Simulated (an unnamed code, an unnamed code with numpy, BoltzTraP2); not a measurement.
# KLuS2: |S| of holes against n = N_ionised, fitted and tested on a withheld row

System: KLuS2, 1 K, 1 Lu and 2 S in the cell, space group R-3m. Cell as run: a = 7.639, b = 7.639, c = 7.639 Å, angles 30.0, 30.0, 30.0°, 4 atoms. From the study “KLuS2: polar coupling, polarons and model mobilities”.

Method: DFT PBEsol, scalar-relativistic, plane waves, PAW (unnamed code). Settings shared by all rows: cutoff 420 eV. The relaxation-time mobilities include in-scattering, computed again from the inputs after a first pass without it. The continuum model cannot tell whether a carrier traps itself on a few atoms, as holes do in many halides and oxides. Two models stand side by side: the polaron model dresses the carrier and counts polar modes alone, while the relaxation-time model keeps the bare mass and adds acoustic and impurity scattering, so their mobilities need not agree. Hellwarth's formula also reads low where kT is well under the phonon energy, by about 3kT/2ħω. These are closed-form models on parabolic, isotropic bands, good for trends.

Parabolic valleys; elastic rates added, polar scattering with in-scattering (Rode's ladder).

Computed values, one withheld:

```
n = N_ionised (cm⁻³)  |S| of holes (μV/K)
            1.000e15                    ?
            1.000e16                  912
            1.000e17                  715
            1.000e18                  523
            1.000e19                  337
            1.000e20                  164
```

Choose a law, fit it, and give the withheld |S| of holes (n = N_ionised = 1.000e15 cm⁻³).

**Law.** For a non-degenerate semiconductor the Seebeck coefficient moves by (k/e) ln 10 = 198 μV/K for each decade of carriers, a straight line in log10 n. Only rows with |S| over 200 μV/K (a picked bound, near the onset of degeneracy) and past any maximum of |S| are used. In symbols, S = c0 + c1 log10 n, with |S| of holes in μV/K.

**Fit.** Least squares on 4 rows: the means are 17.5 for log10 n and 621.75 for the value; the sums about the means are Sxx = 5 and Sxy = -958.5. So c1 = Sxy/Sxx = -191.7 and c0 = 621.75 − c1 × 17.5 = 3976.5.

```
n = N_ionised (cm⁻³)  log10 n  computed    fit  computed − fit
            1.000e16       16       912  909.3             2.7
            1.000e17       17       715  717.6            -2.6
            1.000e18       18       523  525.9            -2.9
            1.000e19       19       337  334.2             2.8
```

The slope is -192 μV/K a decade, 97 % of the non-degenerate 198.

**Prediction.** At n = N_ionised = 1.000e15 cm⁻³, log10 n = 15, so the law predicts 1101.0 μV/K. The computed value is 1111 μV/K, 10.0 above the prediction (0.9 % of it). The row lies beyond the fitted rows, so this is an extrapolation. The miss is 3.6 times the rms residual of the fit, 2.8.

Wall times in the study that this comes from, which may hold more runs than are used here (PBEsol, KLuS2, 4 atoms), all on 2 threads of Intel Xeon Platinum 8488C (Sapphire Rapids), shared host:

| program | run | k-mesh | cutoff | dense mesh | runs | wall time |
| --- | --- | --- | --- | --- | --- | --- |
| unnamed code | SCF | 6×6×6 | 420 eV | – | 1 | 3.7 s |
| unnamed code | relaxation of atoms | 9×9×9 | 420 eV | – | 1 | 21 s |
| unnamed code | SCF | 9×9×9 | 420 eV | – | 1 | 36 s |
| unnamed code | SCF, dense-mesh levels and bands, from a saved state | 9×9×9 | 420 eV | 18×18×18 | 1 | 26 s |
| unnamed code | SCF and states at listed k-points, from a saved state | 9×9×9 | 420 eV | – | 1 | 7.6 s |
| BoltzTraP2 | BoltzTraP2 interpolation and integration | – | – | 18×18×18 | 1 | 12 s |
| unnamed code | relaxation of atoms and states at listed k-points | 6×6×6 | 420 eV | – | 6 | 8.8 to 18 s each |
| unnamed code | relaxation of atoms | 6×6×6 | 420 eV | – | 1 | 17 s |
| unnamed code | DFPT phonons | 9×9×9 | 420 eV | – | 1 | 7.2 min |

[Launcher and loader lines and one remark on files are left out of these logs.]

[Logs are printed without paths, hosts, clocks, repeated set-up lines and the standing remarks that a program may print on its own settings, such as how far it seeks lower states.]

[Hosts, paths, dates, database ids (printed as entryN), source tags and the programs' standing remarks are cut or masked in the printed files.]
